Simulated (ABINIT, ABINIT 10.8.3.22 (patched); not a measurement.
# How slowly RPA converges: Ca2FeH6 (Fm-3m)

Aim: the RPA correlation energy of Ca2FeH6 (Fm-3m) as bands and response cutoff rise.

Calculated with ABINIT 10.8.3.22 (patched build); LDA and many-body steps on it, plane waves.

This is a report of a sequence of runs, with most program output left out.

## 1. Set-up

It takes space group Fm-3m (No. 225, cubic). Conventional cell: a = 6.992 Å, b = 6.992 Å, c = 6.992 Å, α = 90.00°, β = 90.00°, γ = 90.00°. Ca has 12 H at 2.48 Å nearest. Nearest to Fe lie 6 H at 1.59 Å. Nearest to H lie 1 Fe at 1.59 Å and 4 H at 2.25 Å and 4 Ca at 2.48 Å. Farther neighbours are not listed.

The cell and positions are those that the Materials Project relaxed with its own functionals (PBE, PBE+U or r2SCAN), kept fixed.

## 2. Empty states on the mesh, 2×2×2 mesh, 302 bands

This step: ABINIT 10.8.3.22 (patched build); DFT, LDA, plane waves, norm-conserving pseudopotentials.

The sums over transitions need many empty states on a uniform mesh; this step solves for them.

Input file run.abi:

```
acell 3*1.0 Angstrom
rprim 
  0.000000000000 3.496077550000 3.496077550000
  3.496077550000 0.000000000000 3.496077550000
  3.496077550000 3.496077550000 0.000000000000
ntypat 3
znucl 20 26 1
natom 9
typat 1 1 2 3 3 3 3 3 3
xred 
  0.250000000000 0.250000000000 0.250000000000
  0.750000000000 0.750000000000 0.750000000000
  0.000000000000 0.000000000000 0.000000000000
  0.771967350000 0.228032650000 0.228032650000
  0.228032650000 0.771967350000 0.771967350000
  0.228032650000 0.771967350000 0.228032650000
  0.771967350000 0.228032650000 0.771967350000
  0.228032650000 0.228032650000 0.771967350000
  0.771967350000 0.771967350000 0.228032650000
pp_dirpath "pseudos"
pseudos "Ca.upf, Fe.upf, H.upf"
ecut 39
ngkpt 2 2 2
nshiftk 1
shiftk 0 0 0
kptopt 1
chksymbreak 0
iscf -2
irdden 1
istwfk *1
nband 302
nbdbuf 26
tolwfr 1e-09
nstep 60
prtvol 0
indata_prefix "in"
outdata_prefix "out"
tmpdata_prefix "tmp"
```

On the command line:

```sh
abinit run.abi > log
```

Wall time 4.2 min (1 MPI rank of Arm Neoverse V2, shared host); peak memory 0.19 GiB.

This step gave:

```yaml
gap: 1.215 eV
k_of_the_valence_top: 0.5, 0.5, 0
k_of_the_conduction_bottom: 0.5, 0.5, 0
least_direct_gap: 1.215 eV
k_points_computed: 3
lowest_point_of_the_top_converged_band_above_the_valence_top: 107.7563 eV
```

On this mesh the gap is 1.215 eV.

The density comes from a self-consistent run that is not shown.

## 3. RPA energy: 2×2×2 mesh, 62 bands, screening to 43.5 eV

The RPA dielectric matrix is built and inverted for each q.

This step: RPA screening on LDA, plane waves, norm-conserving pseudopotentials.

run.abi: that of step 2 with these lines changed.

```diff
@@ -27,10 +27,15 @@
 chksymbreak 0
-iscf -2
-irdden 1
 istwfk *1
-nband 302
-nbdbuf 26
-tolwfr 1e-09
-nstep 60
-prtvol 0
+occopt 1
+irdwfk 1
+optdriver 3
+nband 62
+ecuteps 1.6
+inclvkb 2
+awtr 1
+symchi 1
+gwcalctyp 1
+nfreqre 0
+nfreqim 8
+gwrpacorr 1
 indata_prefix "in"
```

On the command line:

```sh
abinit run.abi > log
```

The job ended after 15 s (1 MPI rank; peak memory 0.27 GiB).

Numbers from this step:

| Item | Value |
| --- | --- |
| ε∞ with local fields, on this mesh, along the program's q direction | 5.132 |
| the same without local fields | 5.906 |
| plasma frequency | 26.03 eV |
| plane waves in the screening matrix | 59 |
| RPA correlation energy | -21.06 eV |

Local fields lower ε∞ by 13 %. On a Γ-centred mesh this coarse the value itself is usually too large, while a short band sum pulls it down.

## 4. RPA energy: 2×2×2 mesh, 111 bands, screening to 70.7 eV

run.abi: that of step 3 with these lines changed.

```diff
@@ -31,4 +31,4 @@
 optdriver 3
-nband 62
-ecuteps 1.6
+nband 111
+ecuteps 2.6
 inclvkb 2
```

On the command line:

```sh
abinit run.abi > log
```

Wall time 35 s (1 MPI rank); peak memory 0.42 GiB.

This step gave:

| Property | Result |
| --- | --- |
| ε∞ with local fields, on this mesh, along the program's q direction | 5.105 |
| the same without local fields | 5.930 |
| plasma frequency | 26.03 eV |
| plane waves in the screening matrix | 113 |
| RPA correlation energy | -30.99 eV |

## 5. RPA energy: 2×2×2 mesh, 186 bands, screening to 108.8 eV

run.abi: that of step 4 with these lines changed.

```diff
@@ -31,4 +31,4 @@
 optdriver 3
-nband 111
-ecuteps 2.6
+nband 186
+ecuteps 4
 inclvkb 2
```

On the command line:

```sh
abinit run.abi > log
```

Wall time 74 s (1 MPI rank); peak memory 0.6 GiB.

This step gave:

```yaml
eps_infinity_with_local_fields_on_this_mesh_along_the_program_s_q_direction: 5.073
the_same_without_local_fields: 5.938
plasma_frequency: 26.03 eV
plane_waves_in_the_screening_matrix: 229
rpa_correlation_energy: -40.88 eV
```

## 6. RPA energy: 2×2×2 mesh, 276 bands, screening to 144.2 eV

run.abi: that of step 5 with these lines changed.

```diff
@@ -31,4 +31,4 @@
 optdriver 3
-nband 186
-ecuteps 4
+nband 276
+ecuteps 5.3
 inclvkb 2
```

On the command line:

```sh
abinit run.abi > log
```

Elapsed: 2.3 min, on 1 MPI rank; peak memory 0.82 GiB.

Numbers from this step:

- ε∞ with local fields, on this mesh, along the program's q direction: 5.069
- the same without local fields: 5.941
- plasma frequency: 26.03 eV
- plane waves in the screening matrix: 331
- RPA correlation energy: -47.17 eV

## 7. RPA energy: 2×2×2 mesh, 111 bands, screening to 136.1 eV, 2 frequencies

run.abi: that of step 6 with these lines changed.

```diff
@@ -31,4 +31,4 @@
 optdriver 3
-nband 276
-ecuteps 5.3
+nband 111
+ecuteps 5
 inclvkb 2
@@ -38,3 +38,3 @@
 nfreqre 0
-nfreqim 8
+nfreqim 2
 gwrpacorr 1
```

On the command line:

```sh
abinit run.abi > log
```

Wall time 38 s (1 MPI rank); peak memory 0.42 GiB.

This step gave:

```yaml
eps_infinity_with_local_fields_on_this_mesh_along_the_program_s_q_direction: 5.056
the_same_without_local_fields: 5.930
plasma_frequency: 26.03 eV
plane_waves_in_the_screening_matrix: 331
rpa_correlation_energy: -37.11 eV
```

## 8. The rungs together

Times are wall times on 1 MPI rank of Arm Neoverse V2, shared host, good to a factor of about two.

```
bands  cutoff (eV)  plane waves  frequencies  E_c (eV/atom)     time
   62         43.5           59            8         -2.340     15 s
  111         70.7          113            8         -3.443     35 s
  186        108.8          229            8         -4.543     74 s
  276        144.2          331            8         -5.241  2.3 min
  111        136.1          331            2         -4.123     38 s
```

## 9. Outcome

- 2×2×2 mesh, 62 bands, screening to 43.5 eV: -2.340 eV/atom
- 2×2×2 mesh, 111 bands, screening to 70.7 eV: -3.443 eV/atom
- 2×2×2 mesh, 186 bands, screening to 108.8 eV: -4.543 eV/atom
- 2×2×2 mesh, 276 bands, screening to 144.2 eV: -5.241 eV/atom
- limit by the two highest rungs: -6.57 eV/atom

**Reading.** Rows off the diagonal of bands and cutoff are checks and stay out of the ladder. The energy is still falling: −0.698 eV/atom over the last rung. A line in cutoff^(−3/2) puts the limit near -6.57 eV/atom, 25 % beyond the top rung; the pair below gives -5.75, so the estimate is rough. The value holds the valence electrons of these pseudopotentials alone, on one mesh; differences between structures converge far faster than the total.

[Paths, hosts, dates, memory and timing lines, banners, echoed tables and standing remarks are left out of the program output.]

[Logs are printed without paths, hosts, clocks, repeated set-up lines and the standing remarks that a program may print on its own settings, such as how far it seeks lower states.]

[Runs of the session that timed out or met a known fault of the program may be left out.]

[Hosts, paths, dates, database ids (printed as entryN), source tags and the programs' standing remarks are cut or masked in the printed files.]

[G0W0 gaps are taken among the corrected bands and points alone; a level outside them can change the order at an edge.]

[Where the unnamed code stands beside ABINIT at settings called matched, ABINIT's density can come from a denser mesh and the files from another edition; pairs whose starting gaps differed by over 0.03 eV were left out, so agreement reads better than it is.]
